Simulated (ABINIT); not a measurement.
Two runs on BAs (F-43m).

```
B As
1.0
     0.00000    2.38850    2.38850
     2.38850    0.00000    2.38850
     2.38850    2.38850    0.00000
B As
1 1
Direct
  0.00000 0.00000 0.00000
  0.25000 0.25000 0.25000
```

The cell and positions come from the Crystallography Open Database and are kept as given unless a step says otherwise.

The first (ABINIT, G0W0 on LDA, norm-conserving files, 6×6×6 mesh, 74 bands, screening to 125.2 eV, Godby-Needs plasmon pole) moved the gap on the mesh from 1.24 eV to 1.83 eV.

Q: What gap does the second give (ABINIT, G0W0 on LDA, norm-conserving files, 6×6×6 mesh, 354 bands, screening to 390.5 eV, Godby-Needs plasmon pole)?

1.98 eV, that is +0.15 eV from the first. More bands and a higher cutoff deepen the correlation part, unequally for the two edges.

A denser mesh or path gives a starting gap of 1.15 eV: the GW mesh misses a band edge, so its gaps are not the fundamental one.

The many-body steps are scalar-relativistic: spin-orbit coupling is not in them.

Wall times in the study that this comes from, which may hold more runs than are used here (ABINIT, LDA, BAs, 2 atoms, cutoff 44 Ha), all on 4 MPI ranks of Arm Neoverse V1, shared host:

| run | k-mesh | bands | screening cutoff | frequencies | wall time |
| --- | --- | --- | --- | --- | --- |
| SCF | 8×8×8 | – | – | – | 17 s |
| states at fixed density | 6×6×6 | 516 | – | – | 63 s |
| screening | 6×6×6 | 74 | 4.6 Ha | plasmon pole | 56 s |
| G0W0 self-energy | 6×6×6 | 74 | 4.6 Ha | plasmon pole | 8.4 s |
| screening | 6×6×6 | 354 | 14.3 Ha | plasmon pole | 30 min |
| G0W0 self-energy | 6×6×6 | 354 | 14.3 Ha | plasmon pole | 11 min |

Each time is that of one step. Some steps read the files of earlier runs, which need not all be listed here.

[Paths, hosts, dates, memory and timing lines, banners, echoed tables and standing remarks are left out of the program output.]

[Logs are printed without paths, hosts, clocks, repeated set-up lines and the standing remarks that a program may print on its own settings, such as how far it seeks lower states.]

[Runs of the session that timed out or met a known fault of the program may be left out.]

[Hosts, paths, dates, database ids (printed as entryN), source tags and the programs' standing remarks are cut or masked in the printed files.]

[G0W0 gaps are taken among the corrected bands and points alone; a level outside them can change the order at an edge.]

[Where the unnamed code stands beside ABINIT at settings called matched, ABINIT's density can come from a denser mesh and the files from another edition; pairs whose starting gaps differed by over 0.03 eV were left out, so agreement reads better than it is.]
